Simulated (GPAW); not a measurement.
# How CdSe (Cadmoselite) absorbs and reflects light

Wanted: where CdSe (Cadmoselite) starts to absorb, how strongly, and its refractive index. The cell comes from an older database entry, whose edges can differ from later determinations, mostly by under a per cent.

Main program and level: GPAW 26.7.0; DFT, PBE, plane-wave PAW (GPAW data sets), scalar-relativistic, RPA, optical limit.

The database entry behind the starting cell differs from later determinations by our own check (inner coordinate of an old entry), so it need not match the best structure at ambient conditions.

## 1. Starting point

Symmetry: P6_3mc, No. 186, hexagonal system. Conventional cell: a = 4.300 Å, b = 4.300 Å, c = 7.020 Å, α = 90.00°, β = 90.00°, γ = 120.00°. Cd has 4 Se at 2.61 to 2.70 Å nearest. Nearest to Se lie 4 Cd at 2.61 to 2.70 Å. Farther neighbours and most contacts between anions are not listed.

## 2. Ground state

First the ground state: is it a metal or has it a gap?

This step: DFT, PBE, plane-wave PAW (GPAW data sets), scalar-relativistic, ground state (GPAW 26.7.0).

The input, gs.py:

```python
from ase import Atoms
from ase.dft.bandgap import bandgap
from gpaw import GPAW, PW, FermiDirac

atoms = Atoms(['Cd', 'Cd', 'Se', 'Se'],
              cell=[[4.300000000000, 0.000000000000, 0.000000000000],
                    [-2.150000000000, 3.723909236300, 0.000000000000],
                    [0.000000000000, 0.000000000000, 7.020000000000]],
              scaled_positions=[[0.666666666700, 0.333333333300, 0.500000000000],
                                [0.333333333300, 0.666666666700, 0.000000000000],
                                [0.666666666700, 0.333333333300, 0.885000000000],
                                [0.333333333300, 0.666666666700, 0.385000000000]],
              pbc=[True, True, True])
atoms.calc = GPAW(mode=PW(500), xc='PBE', kpts={'size': (6, 6, 3), 'gamma': True},
                  occupations=FermiDirac(0.05), maxiter=150, txt='gs.txt')
print('energy (eV)', atoms.get_potential_energy())
print('Fermi level (eV)', atoms.calc.get_fermi_level())
print('valence electrons', atoms.calc.get_number_of_electrons())
print('gap (eV)', bandgap(atoms.calc, output=None)[0])
print('direct gap (eV)', bandgap(atoms.calc, direct=True, output=None)[0])
atoms.calc.write('gs.gpw')
```

Run with:

```bash
OMP_NUM_THREADS=1 python gs.py
```

Numbers of over 12 decimals in the logs are rounded to 6 here.

Output:

```text
__  _  _
 | _ |_)|_||  |
 |__||  | ||/\| - 26.7.0

Versions:
  Python: 3.12.14
  ASE:    3.29.0
  Numpy:  2.5.5
  Scipy:  1.18.1
  Libxc:  7.0.0

Input parameters:
  mode=PW(ecut=500.0),
  kpts=MonkhorstPack(size=(6, 6, 3), gamma=True),
  maxiter=150,
  occupations=Occupations(name='fermi-dirac', width=0.05, fixmagmom=False),
  xc=XC(name='PBE')

Diagonalizing LCAO Hamiltonian
Converting LCAO to pw mode

            Se

        Se  Cd

        Cd

Atoms  # Å, Bohr magnetons
|   | symbol |         x |        y |        z |    initial magnetic moments |
| 0 |     Cd |  2.150000 | 1.241303 | 3.510000 | ( 0.0000,  0.0000,  0.0000) |
| 1 |     Cd | -0.000000 | 2.482606 | 0.000000 | ( 0.0000,  0.0000,  0.0000) |
| 2 |     Se |  2.150000 | 1.241303 | 6.212700 | ( 0.0000,  0.0000,  0.0000) |
| 3 |     Se | -0.000000 | 2.482606 | 2.702700 | ( 0.0000,  0.0000,  0.0000) |

Unit cell  # Å
| periodic |         x |        y |        z |  lengths |     angles |
|      yes |  4.300000 | 0.000000 | 0.000000 | 4.300000 |  90.000000 |
|      yes | -2.150000 | 3.723909 | 0.000000 | 4.300000 |  90.000000 |
|      yes |  0.000000 | 0.000000 | 7.020000 | 7.020000 | 120.000000 |

Number of symmetries: 6
Symmetry operations  # r_c * U_cc + t_c -> r_c
|   | kind |            matrix            |
| 0 |  σ   |  1, 1, 0,  0,-1, 0,  0, 0, 1 |
| 1 |  E   |  1, 0, 0,  0, 1, 0,  0, 0, 1 |
| 2 |  C3  |  0, 1, 0, -1,-1, 0,  0, 0, 1 |
| 3 |  σ   |  0,-1, 0, -1, 0, 0,  0, 0, 1 |
| 4 |  σ   | -1, 0, 0,  1, 1, 0,  0, 0, 1 |
| 5 |  C3  | -1,-1, 0,  1, 0, 0,  0, 0, 1 |

BZ-sampling:
  Number of BZ points: 108
  Number of IBZ points: 17

  Monkhorst-Pack size: [6, 6, 3]
  Monkhorst-Pack shift: [0.083333, 0.083333, 0.0]

K-points  # in reciprocal-cell coordinates
|     |                                coordinates |     weight |
|   0 | (  0.00000000,   0.00000000,   0.00000000) | 0.00925926 |
|   1 | (  0.00000000,   0.00000000,   0.33333333) | 0.01851852 |
|   2 | (  0.16666667,   0.00000000,  -0.33333333) | 0.05555556 |
|   3 | (  0.16666667,   0.00000000,   0.00000000) | 0.05555556 |
|   4 | (  0.16666667,   0.00000000,   0.33333333) | 0.05555556 |
|   5 | (  0.33333333,  -0.16666667,   0.00000000) | 0.05555556 |
|   6 | (  0.33333333,  -0.16666667,   0.33333333) | 0.11111111 |
|   7 | (  0.33333333,   0.00000000,  -0.33333333) | 0.05555556 |
|   8 | (  0.33333333,   0.00000000,   0.00000000) | 0.05555556 |
|   9 | (  0.33333333,   0.00000000,   0.33333333) | 0.05555556 |
| ... |                                            |            |
|  16 | (  0.50000000,   0.50000000,   0.33333333) | 0.05555556 |

Plane wave coefficients: 2882
Cutoff: 500.0 eV

Spin-components: 1 (collinear spins)
Bands:           26
Projectors:      22
Spin-degeneracy: 2
Datatype:        complex128

Parallelization:
  kpt:    1
  domain: 1
  band:   1

Density:
  Valence electrons: 36.0
  Components: 1
  Grid points: [24 24 40]
  Charge: 0.0  # |e|

Potential:
  Grid points: [24 24 40]

species:
  Cd:
    name:    Cadmium
    id:
    Z:       48.0
    valence: 12
    core:    36
    charge:  0.0  # [|e|]
    compensation charges:
      type: gauss
      rc: 0.38  # [Å]
      lmax: 2
    cutoffs:
      filter: 2.12  # [Å]
      core: 2.62  # [Å]
    projectors
    | kind |    occ | energy [eV] | rcut [Å] |
    |   5s |  2.000 |      -5.655 |    1.191 |
    |   5p |  0.000 |      -1.186 |    1.228 |
    |   4d | 10.000 |     -11.739 |    1.164 |
    |    s |        |      21.556 |    1.191 |
    |    p |        |      26.026 |    1.228 |
    |    d |        |      15.473 |    1.164 |

    Using partial waves for Cd as LCAO basis

  Se:
    name:    Selenium
    id:
    Z:       34.0
    valence: 6
    core:    28
    charge:  0.0  # [|e|]
    compensation charges:
      type: gauss
      rc: 0.27  # [Å]
      lmax: 2
    cutoffs:
      filter: 1.77  # [Å]
      core: 2.67  # [Å]
    projectors
    | kind |    occ | energy [eV] | rcut [Å] |
    |   4s |  2.000 |     -17.277 |    0.847 |
    |   4p |  4.000 |      -6.512 |    1.005 |
    |    s |        |       9.935 |    0.847 |
    |    p |        |      20.699 |    1.005 |
    |    d |        |       0.000 |    0.847 |

    Using partial waves for Se as LCAO basis

Reference energy: -436553.300934  # eV

eigensolver:
  PPCG
  Converge bands: occupied
  niter=2

density mixing:
  MSR1-Mixer
  Pratt-step length: 0.05
  Maximum mixing coefficient: 0.75
  Old densities: 10
  SVD Regularization: 0.005
  Good broyden scale: 1.0
  Trust region scale: 1.0
  Backstep threshold: 4.0
  History deletion threshold: 6.0
  Fourier metric: weight=20.0, sigma=0.015

occupation numbers:
  Fermi-Dirac:
    width: 0.0500  # eV

poisson solver:
  ecut: 4000.0  # eV

xc functional:
  name: PBE with 2 nearest neighbor stencil

convergence criteria:
- Maximum [total energy] change in last 3 cyles: 0.0005 eV / valence electron
- Maximum integral of absolute [dens]ity change: 0.0001 electrons / valence electron
- Maximum integral of absolute [eigenst]ate change: 4e-08 eV^2 / valence electron
maximum number of iterations: 150

SCF iterations
|iter     |      energy | eigst |  dens |
|iter:   1||  -11.993493 | -0.61 |       |
|iter:   2||  -11.841895 | -2.48 | -1.17 |
|iter:   3||  -11.294007 | -1.35 | -1.22 |
|iter:   4||  -11.290591 | -3.15 | -1.78 |
|iter:   5||  -11.289799c| -3.59 | -2.23 |
|iter:   6||  -11.289892c| -4.97 | -2.85 |
|iter:   7||  -11.289900c| -6.31 | -3.50 |
|iter:   8||  -11.289900c| -7.55c| -4.43c|

Converged in 8 steps
SCF loop duration: 15.689 s (1.961 s/step)
Energy contributions relative to reference atoms: (reference = -436553.300934)

Energy contributions:
  Kinetic:          41.244129
  Coulomb:         -37.092805
  Zero:              0.093567
  External:          0.000000
  Xc:              -15.534778
  Entropy:          -0.000025
  Spinorbit:         0.000000
  ----------------------------
  Free energy:     -11.289913
  Extrapolated:    -11.289900

dipole moment: (0.000006, 0.000010, -18.329480)  # |e|*Ang

Fermi level: 4.007
Eigenvalues  # (at kpt = [0.000, 0.000, 0.000])
| band index |      eig [eV] | occ [0-2] |
|          0 |        -8.965 |     2.000 |
|        ... |               |           |
|         10 |        -3.835 |     2.000 |
|         11 |        -3.553 |     2.000 |
|         12 |        -0.618 |     2.000 |
|         13 |         2.908 |     2.000 |
|         14 |         2.908 |     2.000 |
|         15 |         3.619 |     1.999 |
|         16 |         3.631 |     1.999 |
|         17 |         3.631 |     1.999 |
|         18 |         4.327 |     0.003 |
|         19 |         5.741 |     0.000 |
|         20 |         9.489 |     0.000 |
|         21 |         9.489 |     0.000 |
|         22 |         9.742 |     0.000 |
|         23 |        10.605 |     0.000 |
|         24 |        10.605 |     0.000 |
|         25 |        11.333 |     0.000 |

Gap: 0.696 eV
Transition (v -> c):
  (s=0, k=0, n=17, [0.00, 0.00, 0.00]) -> (s=0, k=0, n=18, [0.00, 0.00, 0.00])
No difference between direct/indirect transitions

--- standard output ---
energy (eV) -11.289900
Fermi level (eV) 4.007016
valence electrons 36.0
gap (eV) 0.695550
direct gap (eV) 0.695550
```

Elapsed: 17 s, on 1 thread of Arm Neoverse V2, shared host; peak memory 0.2 GiB.

Numbers from this step:

| Property | Result |
| --- | --- |
| energy | -11.29 eV |
| Fermi energy | 4.007 eV |
| gap on the k-mesh | 0.6955 eV |
| direct gap on the mesh | 0.6955 eV |
| electrons | 36 |

There is a gap, 0.70 eV on this mesh (points off the mesh can give less), so no carriers' term is needed.

## 3. Bands for the response

At the fixed density, many empty bands are solved on the mesh of the response, since the spectrum sums over them.

This step: DFT, PBE, plane-wave PAW (GPAW data sets), scalar-relativistic, bands at fixed density (GPAW 26.7.0).

The input, nscf.py:

```python
from ase.dft.bandgap import bandgap
from gpaw import GPAW, FermiDirac

calc = GPAW('gs.gpw').fixed_density(kpts={'size': (9, 9, 4), 'gamma': True}, nbands=74, convergence={'bands': 68},
                                    occupations=FermiDirac(0.001), txt='nscf.txt')
print('gap (eV)', bandgap(calc, output=None)[0])
print('direct gap (eV)', bandgap(calc, direct=True, output=None)[0])
print('top band over the Fermi level (eV)', min(calc.get_eigenvalues(kpt=k)[67] for k in range(len(calc.get_ibz_k_points()))) - calc.get_fermi_level())
calc.write('full.gpw', mode='all')
```

Run with:

```bash
OMP_NUM_THREADS=1 python nscf.py
```

Output:

```text
Diagonalizing LCAO Hamiltonian
Converting LCAO to pw mode
convergence criteria:
- Maximum integral of absolute [eigenst]ate change: 4e-08 eV^2 / valence electron
maximum number of iterations: 150

SCF iterations
|iter     |      energy | eigst |  dens |
|iter:   1||             | +3.59 |       |
|iter:   2||             | +2.34 |       |
|iter:   3||             | +1.34 |       |
|iter:   4||             | +0.47 |       |
|iter:   5||             | -0.17 |       |
|iter:   6||             | -0.62 |       |
|iter:   7||             | -1.04 |       |
|iter:   8||             | -1.41 |       |
|iter:   9||             | -1.81 |       |
|iter:  10||             | -2.18 |       |
|iter:  11||             | -2.56 |       |
|iter:  12||             | -2.95 |       |
|iter:  13||             | -3.35 |       |
|iter:  14||             | -3.75 |       |
|iter:  15||             | -4.15 |       |
|iter:  16||             | -4.55 |       |
|iter:  17||             | -4.88 |       |
|iter:  18||             | -5.25 |       |
|iter:  19||             | -5.57 |       |
|iter:  20||             | -5.88 |       |
|iter:  21||             | -6.18 |       |
|iter:  22||             | -6.48 |       |
|iter:  23||             | -6.76 |       |
|iter:  24||             | -7.03 |       |
|iter:  25||             | -7.28 |       |
|iter:  26||             | -7.52c|       |
SCF steps: 26
  __  _  _
 | _ |_)|_||  |
 |__||  | ||/\| - 26.7.0

Versions:
  Python: 3.12.14
  ASE:    3.29.0
  Numpy:  2.5.5
  Scipy:  1.18.1
  Libxc:  7.0.0

Input parameters:
  mode=PW(ecut=500.0),
  convergence={'bands': 68},
  gpts=array([24, 24, 40]),
  kpts=MonkhorstPack(size=(9, 9, 4), gamma=True),
  maxiter=150,
  nbands=74,
  occupations=Occupations(name='fermi-dirac', width=0.001, fixmagmom=False),
  parallel={},
  xc=XC(name='PBE')

--- standard output ---
gap (eV) 0.695550
direct gap (eV) 0.695550
top band over the Fermi level (eV) 28.459397
```

Wall time 5.3 min (1 thread); peak memory 0.37 GiB.

## 4. Dielectric function, RPA

Transitions between filled and empty bands, summed over the zone, give the optical response, so mesh, band count and broadening shape it.

The induced potential is part of this response.

This step: DFT, PBE, plane-wave PAW (GPAW data sets), scalar-relativistic, RPA, optical limit (GPAW 26.7.0).

The input, df.py:

```python
from gpaw.response.df import DielectricFunction

df = DielectricFunction('full.gpw', frequencies={'type': 'nonlinear', 'domega0': 0.03, 'omega2': 8},
                        ecut=50,
                        eta=0.15,
                        nbands=68,
                        txt='df.txt')
for direction in ['x', 'z']:
    df.get_dielectric_function(xc='RPA', direction=direction, filename=f'df_{direction}.csv')
```

Run with:

```bash
OMP_NUM_THREADS=1 python df.py
```

Output:

```text
Using integrator: PointIntegrator
NonLinearFrequencyDescriptor(from 0.000 to 45.181 eV, 452 points)
Nonperiodic BCs:  [False False False]
Using integrator: PointIntegrator
NonLinearFrequencyDescriptor(from 0.000 to 45.181 eV, 452 points)
Nonperiodic BCs:  [False False False]

Calculating chi0 body with:
    Ground state adapter containing:
    Number of spins: 1
    Number of kpoints: 324
    Number of irreducible kpoints: 43
    Number of completely occupied states: 18
    Number of partially occupied states: 18

    Linear response parametrization:
    q_c: [0.0, 0.0, 0.0]
    Number of frequency points: 452
    Planewave cutoff: 50.0
    Number of bands: 68
    Number of planewaves: 99
    Broadening (eta): 0.15

Integrating chi0 body.

Symmetries of q_c:
    Direct symmetries (Uq -> q): 6
    Indirect symmetries (TUq -> q): 6
In total 12 allowed symmetries.

43 groups of equivalent kpoints. 86.728395% reduction.

Integral kind: spectral function

Calculating chi0 optical extensions with:
    Ground state adapter containing:
    Number of spins: 1
    Number of kpoints: 324
    Number of irreducible kpoints: 43
    Number of completely occupied states: 18
    Number of partially occupied states: 18

    Linear response parametrization:
    Number of frequency points: 452
    Planewave cutoff: 50.0
    Number of bands: 68
    Number of planewaves: 99
    Broadening (eta): 0.15
Integrating chi0 head and wings.

Symmetries of q_c:
    Direct symmetries (Uq -> q): 6
    Indirect symmetries (TUq -> q): 6
In total 12 allowed symmetries.

43 groups of equivalent kpoints. 86.728395% reduction.

Integral kind: spectral function wings
```

Elapsed: 31 s, on 1 thread; peak memory 0.48 GiB.

This step gave:

| Property | Result |
| --- | --- |
| electronic dielectric constant ε∞, mean over x, y and z (by symmetry where fewer were run) | 8.547 |

The Im ε has structure finer than the step of the table below, so its rows give means over 0.5 eV, whole bins alone (the curve runs from 0 to 14.0 eV). Peaks (eV: height): E ∥ x 0.68: 4.95, 1.66: 2.61, 3.64: 6.20, 4.56: 7.67, 6.23: 6.63; E ∥ z 0.72: 5.21, 1.63: 4.58, 3.72: 8.17, 4.89: 9.85, 6.28: 7.35, 7.44: 5.37.

Sum at mesh points, not converged in k; values under the direct gap are tails of Lorentzian lines. Table of Im ε by photon energy; means over each step:

```csv
photon energy (eV),E ∥ x,E ∥ z
0.5,2.38,2.38
1.0,1.67,1.93
1.5,1.68,2.81
2.0,1.69,1.36
2.5,3.09,2.55
3.0,3.43,2.80
3.5,5.25,5.40
4.0,5.44,6.56
4.5,7.14,7.43
5.0,6.09,7.22
5.5,4.47,2.82
6.0,5.80,4.96
6.5,5.46,5.91
7.0,4.69,4.20
7.5,4.75,5.04
8.0,4.06,3.75
8.5,2.78,2.48
9.0,2.42,2.24
9.5,2.07,2.16
10.0,1.52,1.72
10.5,1.36,1.10
11.0,1.32,1.16
11.5,1.28,1.24
12.0,0.941,0.923
12.5,0.816,0.787
13.0,0.734,0.779
13.5,0.737,0.737
```

The reflectivity at normal incidence has structure finer than the step of the table below, so its rows give means over 0.5 eV, whole bins alone (the curve runs from 0 to 14.0 eV). Peaks (eV: height): E ∥ x 3.59: 28.3, 4.61: 31.8, 5.12: 31.9, 6.33: 33.1, 8.03: 38.4, 9.82: 35.2, 11.79: 28.3; E ∥ z 0.65: 28.5, 3.68: 32.6, 5.08: 45.0, 6.44: 35.0, 8.09: 39.8, 10.31: 36.5, 11.71: 26.2.

Sum at mesh points, not converged in k. Reflectivity at normal incidence against photon energy; means over each step:

```csv
photon energy (eV),E ∥ x (%),E ∥ z (%)
0.5,26.2,26.8
1.0,18.0,19.0
1.5,21.5,23.0
2.0,20.3,17.6
2.5,23.7,22.5
3.0,23.3,23.0
3.5,26.8,28.6
4.0,25.8,28.4
4.5,30.5,30.8
5.0,29.3,40.5
5.5,22.4,17.4
6.0,27.4,23.4
6.5,30.6,33.1
7.0,28.7,26.3
7.5,30.5,31.4
8.0,36.9,38.6
8.5,35.7,33.8
9.0,31.3,30.0
9.5,33.9,28.5
10.0,31.8,33.6
10.5,26.9,31.9
11.0,22.3,19.7
11.5,25.8,22.1
12.0,25.2,22.0
12.5,21.4,17.8
13.0,16.8,13.6
13.5,12.6,10.1
```

The Im ε, E ∥ x has structure finer than the step of the table below, so its rows give means over 0.5 eV, whole bins alone (the curve runs from 0 to 14.0 eV). Peaks (eV: height): without local fields 0.68: 4.96, 1.66: 2.68, 3.64: 7.02, 4.52: 8.92, 6.18: 9.39; with local fields 0.68: 4.95, 1.66: 2.61, 3.64: 6.20, 4.56: 7.67, 6.23: 6.63.

Sum at mesh points, not converged in k; values under the direct gap are tails of Lorentzian lines. Im ε, E ∥ x against photon energy; means over each step:

```csv
photon energy (eV),without local fields,with local fields
0.5,2.39,2.38
1.0,1.67,1.67
1.5,1.74,1.68
2.0,1.77,1.69
2.5,3.32,3.09
3.0,3.78,3.43
3.5,5.95,5.25
4.0,6.24,5.44
4.5,8.36,7.14
5.0,7.06,6.09
5.5,5.88,4.47
6.0,8.40,5.80
6.5,7.33,5.46
7.0,6.50,4.69
7.5,5.86,4.75
8.0,3.93,4.06
8.5,2.75,2.78
9.0,2.49,2.42
9.5,1.92,2.07
10.0,1.50,1.52
10.5,1.43,1.36
11.0,1.41,1.32
11.5,1.12,1.28
12.0,0.832,0.941
12.5,0.795,0.816
13.0,0.799,0.734
13.5,0.809,0.737
```

The loss function −Im 1/ε at q → 0 has structure finer than the step of the table below, so its rows give means over 0.5 eV, whole bins alone (the curve runs from 0 to 14.0 eV). Peaks (eV: height): E ∥ x 13.17: 1.42; E ∥ z 5.32: 0.397, 10.74: 0.958, 12.50: 1.36.

Sum at mesh points, not converged in k; values under the direct gap are tails of Lorentzian lines. Loss function −Im 1/ε at q → 0 against energy loss; means over each step:

```csv
energy loss (eV),E ∥ x,E ∥ z
0.5,0.0285,0.0261
1.0,0.0487,0.0505
1.5,0.0313,0.0520
2.0,0.0373,0.0434
2.5,0.0491,0.0451
3.0,0.0585,0.0463
3.5,0.0717,0.0549
4.0,0.0935,0.0975
4.5,0.105,0.0985
5.0,0.151,0.145
5.5,0.174,0.268
6.0,0.149,0.137
6.5,0.184,0.173
7.0,0.213,0.235
7.5,0.210,0.194
8.0,0.224,0.231
8.5,0.306,0.346
9.0,0.370,0.406
9.5,0.397,0.427
10.0,0.540,0.465
10.5,0.664,0.729
11.0,0.736,0.859
11.5,0.715,0.781
12.0,0.979,1.05
12.5,1.20,1.26
13.0,1.36,1.25
13.5,1.29,1.18
```

At chosen wavelengths:

```csv
wavelength (nm),n x,k x,R (%) x,1/α x,n z,k z,R (%) z,1/α z
1064,2.49,0.157,18.4,539 nm,2.56,0.196,19.5,432 nm
800,2.77,0.368,22.8,173 nm,2.86,0.677,25.5,94 nm
633,2.49,0.314,18.9,160 nm,2.34,0.247,16.6,204 nm
532,2.85,0.445,24.1,95 nm,2.76,0.292,22.4,145 nm
405,2.74,0.552,23.3,58 nm,2.83,0.465,23.9,69 nm
365,2.77,0.814,25.5,36 nm,2.88,0.663,25.7,44 nm
248,2.17,1.523,29.9,13 nm,1.81,2.241,44.0,8.8 nm
```

Below the direct gap, k and the depth come from the tails of the Lorentzian lines, not from transitions.

Rows near the edge hang on the gap, which this functional as a rule makes too small, and phonon-assisted absorption is left out.

## 5. Results

| Quantity | Value |
| --- | --- |
| electronic dielectric constant ε∞, mean over x, y and z (by symmetry where fewer were run) (RPA) | 8.55 |

What this shows: At this level (PBE, RPA) CdSe has a mean ε∞ = 8.55 and n = 2.35 at 1550 nm (E ∥ x). On the mesh the gap is 0.70 eV and the least direct gap 0.70 eV. Local fields change the static value along x from 9.27 to 8.49 (-8 %). The static values by axis are 8.49 (x), 8.66 (z). Excitons and phonon-assisted transitions are missing; PBE gaps are as a rule too small, which pulls the onset down and ε∞ up. In this version of GPAW the matrix elements of the optical limit are incomplete, which can lower ε − 1 by up to a tenth where first-row anions or d states rule, and shift it by more in d metals. The sum runs over mesh points 0.22 Å⁻¹ apart with no interpolation, so peaks are partly noise of the mesh; over so small a direct gap single mesh points weigh heavily, so ε∞, n and their changes from run to run can be far off.

[Machine, clock and banner lines and Python warnings are left out of the logs.]

[Logs are printed without paths, hosts, clocks, repeated set-up lines and the standing remarks that a program may print on its own settings, such as how far it seeks lower states.]

[Hosts, paths, dates, database ids (printed as entryN), source tags and the programs' standing remarks are cut or masked in the printed files.]
